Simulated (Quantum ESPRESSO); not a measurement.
# Grüneisen parameters and expansion of AlP (F-43m), part 3 of 8

Wanted: mode Grüneisen parameters of AlP and a free-energy fit over volumes.

Measurements to reproduce:
- heat capacity C_P per formula unit 42 J/mol/K and bulk modulus 86 GPa near room temperature (given in “High-Throughput Prediction of Finite-Temperature Properties using the Quasi-Harmonic Approximation”, 2016, arXiv:1603.06924)

Quantum ESPRESSO 7.5; DFT LDA, scalar-relativistic, plane waves, GBRV ultrasoft pseudopotentials.

So far. Step 2 (A first coarse run): The start is under -0.86 GPa at this level and looks like an insulator or semiconductor on this mesh. Step 3 (Finding the static equilibrium): After the last step pw.x solved the final cell once more on a basis chosen for it, which moves the energy without moving the atoms.

The database entry behind the starting cell differs from later determinations by our own check (0.1 to 0.3 % short, probably kX units), so it need not match the best structure at ambient conditions.

## Step 4: Self-consistent run

A tight ground state at this cell gives the energy of this member; its pressure is the stress at this cutoff, which can carry an offset from the finite basis.

scf.in reads:

```
 &control
    calculation='scf',
    prefix='x',
    outdir='./tmp',
    pseudo_dir='./pseudo',
    tprnfor=.true.,
    tstress=.true.,
 /
 &system
    ibrav=0,
    nat=2,
    ntyp=2,
    ecutwfc=40.0,
    ecutrho=240.0,
    occupations='fixed',
    nbnd=6,
 /
 &electrons
    conv_thr=1.0d-12,
    mixing_beta=0.7,
    electron_maxstep=100,
 /
ATOMIC_SPECIES
 Al     26.9815  Al.upf
 P      30.9738  P.upf
CELL_PARAMETERS angstrom
     0.000000000    2.716228198    2.716228198
     2.716228198    0.000000000    2.716228198
     2.716228198    2.716228198    0.000000000
ATOMIC_POSITIONS crystal
 Al     0.000000000   0.000000000   0.000000000
 P      0.250000000   0.250000000   0.250000000
K_POINTS automatic
 8 8 8 0 0 0
```

The run is started by

```sh
$ OMP_NUM_THREADS=1 mpirun -n 8 pw.x -nk 8 -in scf.in > scf.out
```

The log of the run:

```text
[banner, memory and clock lines left out]
Program PWSCF v.7.5

     Message from routine setup:
     using ibrav=0 with symmetry is DISCOURAGED, use correct ibrav instead

     G-vector sticks info

     bravais-lattice index     =            0
     lattice parameter (alat)  =       7.2591  a.u.
     unit-cell volume          =     270.4739 (a.u.)^3
     number of atoms/cell      =            2
     number of atomic types    =            2
     number of electrons       =         8.00
     number of Kohn-Sham states=            6
     kinetic-energy cutoff     =      40.0000  Ry
     charge density cutoff     =     240.0000  Ry
     scf convergence threshold =      1.0E-12
     mixing beta               =       0.7000
     number of iterations used =            8  plain     mixing
     Exchange-correlation=  SLA  PZ   NOGX NOGC
                           (   1   1   0   0   0   0   0)

     celldm(1)=   7.259056  celldm(2)=   0.000000  celldm(3)=   0.000000
     celldm(4)=   0.000000  celldm(5)=   0.000000  celldm(6)=   0.000000

     crystal axes: (cart. coord. in units of alat)
               a(1) = (   0.000000   0.707107   0.707107 )
               a(2) = (   0.707107   0.000000   0.707107 )
               a(3) = (   0.707107   0.707107   0.000000 )

     reciprocal axes: (cart. coord. in units 2 pi/alat)
               b(1) = ( -0.707107  0.707107  0.707107 )
               b(2) = (  0.707107 -0.707107  0.707107 )
               b(3) = (  0.707107  0.707107 -0.707107 )

     PseudoPot. # 1 for Al read from file:
     ./pseudo/Al.upf
     Pseudo is Ultrasoft + core correction, Zval =  3.0
     Using radial grid of  893 points,  3 beta functions with:
                l(1) =   0
                l(2) =   1
                l(3) =   2
     Q(r) pseudized with  8 coefficients,  rinner =    0.900   0.900   0.900
                                                       0.900   0.900

     PseudoPot. # 2 for P  read from file:
     ./pseudo/P.upf
     Pseudo is Ultrasoft + core correction, Zval =  5.0
     Using radial grid of  903 points,  6 beta functions with:
                l(1) =   0
                l(2) =   0
                l(3) =   1
                l(4) =   1
                l(5) =   2
                l(6) =   2
     Q(r) pseudized with  8 coefficients,  rinner =    1.300   1.300   1.300
                                                       1.300   1.300

     atomic species   valence    mass     pseudopotential
     Al                3.00    26.98150     Al( 1.00)
     P                 5.00    30.97380     P ( 1.00)

     24 Sym. Ops. (no inversion) found

   Cartesian axes

     site n.     atom                  positions (alat units)
         1        Al     tau(   1) = (   0.0000000   0.0000000   0.0000000  )
         2        P      tau(   2) = (   0.3535534   0.3535534   0.3535534  )

     number of k points=    29
                       cart. coord. in units 2pi/alat
        k(    1) = (   0.0000000   0.0000000   0.0000000), wk =   0.0039062
        k(    2) = (   0.0883883   0.0883883  -0.0883883), wk =   0.0312500
        k(    3) = (   0.1767767   0.1767767  -0.1767767), wk =   0.0312500
        k(    4) = (   0.2651650   0.2651650  -0.2651650), wk =   0.0312500
        k(    5) = (  -0.3535534  -0.3535534   0.3535534), wk =   0.0156250
        k(    6) = (   0.1767767   0.0000000   0.0000000), wk =   0.0234375
        k(    7) = (   0.2651650   0.0883883  -0.0883883), wk =   0.0937500
        k(    8) = (   0.3535534   0.1767767  -0.1767767), wk =   0.0937500
        k(    9) = (  -0.2651650  -0.4419417   0.4419417), wk =   0.0937500
        k(   10) = (  -0.1767767  -0.3535534   0.3535534), wk =   0.0937500
        k(   11) = (  -0.0883883  -0.2651650   0.2651650), wk =   0.0937500
        k(   12) = (   0.0000000  -0.1767767   0.1767767), wk =   0.0468750
        k(   13) = (   0.3535534   0.0000000   0.0000000), wk =   0.0234375
        k(   14) = (   0.4419417   0.0883883  -0.0883883), wk =   0.0937500
        k(   15) = (  -0.1767767  -0.5303301   0.5303301), wk =   0.0937500
        k(   16) = (  -0.0883883  -0.4419417   0.4419417), wk =   0.0937500
[...]
k(   22) = (   0.3535534   0.1767767   0.0000000), wk =   0.0937500
        k(   23) = (  -0.2651650  -0.4419417   0.6187184), wk =   0.1875000
        k(   24) = (  -0.1767767  -0.3535534   0.5303301), wk =   0.0937500
        k(   25) = (  -0.1767767  -0.5303301   0.7071068), wk =   0.0937500
        k(   26) = (  -0.0883883  -0.4419417   0.6187184), wk =   0.1875000
        k(   27) = (   0.0000000  -0.3535534   0.5303301), wk =   0.0937500
        k(   28) = (  -0.7071068   0.1767767  -0.0000000), wk =   0.0468750
        k(   29) = (  -0.7071068   0.3535534   0.0000000), wk =   0.0234375

     Dense  grid:    16889 G-vectors     FFT dimensions: (  36,  36,  36)

     Smooth grid:     9305 G-vectors     FFT dimensions: (  30,  30,  30)

     Initial potential from superposition of free atoms

     starting charge       7.9977, renormalised to       8.0000
     Starting wfcs are    8 randomized atomic wfcs

     per-process dynamical memory:    16.8 Mb

     Self-consistent Calculation

     iteration #  1     ecut=    40.00 Ry     beta= 0.70
     Davidson diagonalization with overlap
     ethr =  1.00E-02,  avg # of iterations =  3.3

     total energy              =     -22.27092431 Ry
     estimated scf accuracy    <       0.09329702 Ry

     iteration #  2     ecut=    40.00 Ry     beta= 0.70
     Davidson diagonalization with overlap
     ethr =  1.17E-03,  avg # of iterations =  2.1

     total energy              =     -22.29077622 Ry
     estimated scf accuracy    <       0.01471366 Ry

     iteration #  3     ecut=    40.00 Ry     beta= 0.70
     Davidson diagonalization with overlap
     ethr =  1.84E-04,  avg # of iterations =  2.6

     total energy              =     -22.29327880 Ry
     estimated scf accuracy    <       0.00042300 Ry

     iteration #  4     ecut=    40.00 Ry     beta= 0.70
     Davidson diagonalization with overlap
     ethr =  5.29E-06,  avg # of iterations =  5.8

     total energy              =     -22.29330985 Ry
     estimated scf accuracy    <       0.00004160 Ry

     iteration #  5     ecut=    40.00 Ry     beta= 0.70
     Davidson diagonalization with overlap
     ethr =  5.20E-07,  avg # of iterations =  4.9

     total energy              =     -22.29332897 Ry
     estimated scf accuracy    <       0.00000118 Ry

     iteration #  6     ecut=    40.00 Ry     beta= 0.70
     Davidson diagonalization with overlap
     ethr =  1.48E-08,  avg # of iterations =  4.9

     total energy              =     -22.29333249 Ry
     estimated scf accuracy    <       0.00000004 Ry

     iteration #  7     ecut=    40.00 Ry     beta= 0.70
     Davidson diagonalization with overlap
     ethr =  4.51E-10,  avg # of iterations =  4.2

     total energy              =     -22.29333253 Ry
     estimated scf accuracy    <          4.8E-09 Ry

     iteration #  8     ecut=    40.00 Ry     beta= 0.70
     Davidson diagonalization with overlap
     ethr =  6.03E-11,  avg # of iterations =  3.9

     total energy              =     -22.29333254 Ry
     estimated scf accuracy    <          5.9E-11 Ry

     iteration #  9     ecut=    40.00 Ry     beta= 0.70
     Davidson diagonalization with overlap
     ethr =  7.41E-13,  avg # of iterations =  5.3

     total energy              =     -22.29333254 Ry
     estimated scf accuracy    <          1.1E-11 Ry

     iteration # 10     ecut=    40.00 Ry     beta= 0.70
     Davidson diagonalization with overlap
     ethr =  1.42E-13,  avg # of iterations =  1.7

     total energy              =     -22.29333254 Ry
     estimated scf accuracy    <          1.0E-12 Ry

     iteration # 11     ecut=    40.00 Ry     beta= 0.70
     Davidson diagonalization with overlap
     ethr =  1.00E-13,  avg # of iterations =  1.1

     End of self-consistent calculation

          k = 0.0000 0.0000 0.0000 (  1139 PWs)   bands (ev):

    -6.6526   4.9757   4.9757   4.9757   8.1738   9.4420

          k = 0.0884 0.0884-0.0884 (  1173 PWs)   bands (ev):

    -6.4761   3.7150   4.8211   4.8211   8.5837   9.7313

          k = 0.1768 0.1768-0.1768 (  1164 PWs)   bands (ev):

    -5.9774   1.7211   4.5164   4.5164   8.1847  10.0400

          k = 0.2652 0.2652-0.2652 (  1155 PWs)   bands (ev):

    -5.3016   0.0369   4.2744   4.2744   7.8036   9.8465

          k =-0.3536-0.3536 0.3536 (  1170 PWs)   bands (ev):

    -4.9132  -0.7001   4.1870   4.1870   7.6673   9.7012

          k = 0.1768 0.0000 0.0000 (  1163 PWs)   bands (ev):

    -6.4168   3.8364   4.4832   4.4832   8.8056   9.2899

          k = 0.2652 0.0884-0.0884 (  1160 PWs)   bands (ev):

    -6.0232   2.2979   4.1029   4.1734   8.5875   9.6734

          k = 0.3536 0.1768-0.1768 (  1151 PWs)   bands (ev):

    -5.3899   0.5946   3.7156   3.8887   8.3699   9.7741

          k =-0.2652-0.4419 0.4419 (  1160 PWs)   bands (ev):

    -4.8446  -0.4812   3.3348   3.9079   8.2768   9.5663

          k =-0.1768-0.3536 0.3536 (  1151 PWs)   bands (ev):

    -4.9816  -0.2316   3.1793   4.1446   8.4469   9.6694

          k =-0.0884-0.2652 0.2652 (  1151 PWs)   bands (ev):

    -5.6191   1.1279   3.3292   4.5129   8.8192  10.0009

          k = 0.0000-0.1768 0.1768 (  1159 PWs)   bands (ev):

    -6.1907   2.7365   3.9224   4.8265   9.1396   9.5886

          k = 0.3536 0.0000 0.0000 (  1174 PWs)   bands (ev):

    -5.7454   2.0306   3.6402   3.6402   7.6959   8.9437

          k = 0.4419 0.0884-0.0884 (  1157 PWs)   bands (ev):

    -5.2089   0.9223   3.0122   3.3703   7.5933   8.8442

          k =-0.1768-0.5303 0.5303 (  1156 PWs)   bands (ev):

    -4.6436  -0.0406   2.2195   3.3743   7.6290  10.1889

          k =-0.0884-0.4419 0.4419 (  1150 PWs)   bands (ev):

    -4.5527  -0.1511   1.7755   3.6477   7.9680  11.0398

          k = 0.0000-0.3536 0.3536 (  1159 PWs)   bands (ev):

[...]
k = 0.5303-0.0000 0.0000 (  1150 PWs)   bands (ev):

[...]
k =-0.0884-0.6187 0.6187 (  1150 PWs)   bands (ev):

[...]
k = 0.0000-0.5303 0.5303 (  1144 PWs)   bands (ev):

[...]
k =-0.7071 0.0000 0.0000 (  1162 PWs)   bands (ev):

[...]
k = 0.3536 0.1768 0.0000 (  1153 PWs)   bands (ev):

[...]
k =-0.2652-0.4419 0.6187 (  1150 PWs)   bands (ev):

[...]
k =-0.1768-0.3536 0.5303 (  1154 PWs)   bands (ev):

[...]
k =-0.1768-0.5303 0.7071 (  1171 PWs)   bands (ev):

    -4.6951   0.2748   2.3818   2.9098   7.8496   8.7654

          k =-0.0884-0.4419 0.6187 (  1157 PWs)   bands (ev):

    -4.3185  -0.0889   1.6756   2.7352   8.2485  10.1295

          k = 0.0000-0.3536 0.5303 (  1153 PWs)   bands (ev):

    -4.4488   0.0500   1.5169   3.0717   8.7189  10.5081

          k =-0.7071 0.1768-0.0000 (  1156 PWs)   bands (ev):

    -4.1988  -0.2844   2.2328   2.3762   7.5017   8.4374

          k =-0.7071 0.3536 0.0000 (  1144 PWs)   bands (ev):

    -4.1710  -0.0513   1.6903   2.0478   9.2061  10.8506

     highest occupied, lowest unoccupied level (ev):     4.9757    6.3904

!    total energy              =     -22.29333254 Ry
     estimated scf accuracy    <          1.4E-13 Ry

     The total energy is the sum of the following terms:
     one-electron contribution =       3.60792319 Ry
     hartree contribution      =       1.81926952 Ry
     xc contribution           =     -10.19218555 Ry
     ewald contribution        =     -17.52833969 Ry

     convergence has been achieved in  11 iterations

     Forces acting on atoms (cartesian axes, Ry/au):

     atom    1 type  1   force =     0.00000000   -0.00000000   -0.00000000
     atom    2 type  2   force =    -0.00000000   -0.00000000    0.00000000

     Total force =     0.000000     Total SCF correction =     0.000000

     Computing stress (Cartesian axis) and pressure

          total   stress  (Ry/bohr**3)                   (kbar)     P=       -0.01
  -0.00000004  -0.00000000  -0.00000000           -0.01       -0.00       -0.00
  -0.00000000  -0.00000004  -0.00000000           -0.00       -0.01       -0.00
  -0.00000000  -0.00000000  -0.00000004           -0.00       -0.00       -0.01

     XML data file, charge density, pseudopotentials, collected wavefunctions
```

Wall time 2 s (8 MPI ranks of Arm Neoverse V1, shared host); 15 s of CPU time.

On a basis chosen for the relaxed cell the pressure is -0.001 GPa, small enough for phonons.

(Part 3 of 8 ends here.)

[Logs are printed without paths, hosts, clocks, repeated set-up lines and the standing remarks that a program may print on its own settings, such as how far it seeks lower states.]

[Hosts, paths, dates, database ids (printed as entryN), source tags and the programs' standing remarks are cut or masked in the printed files.]

[A step with changed settings may run another functional than the one named; its input shows which.]

[Of the runs on displaced cells, only some may be shown.]
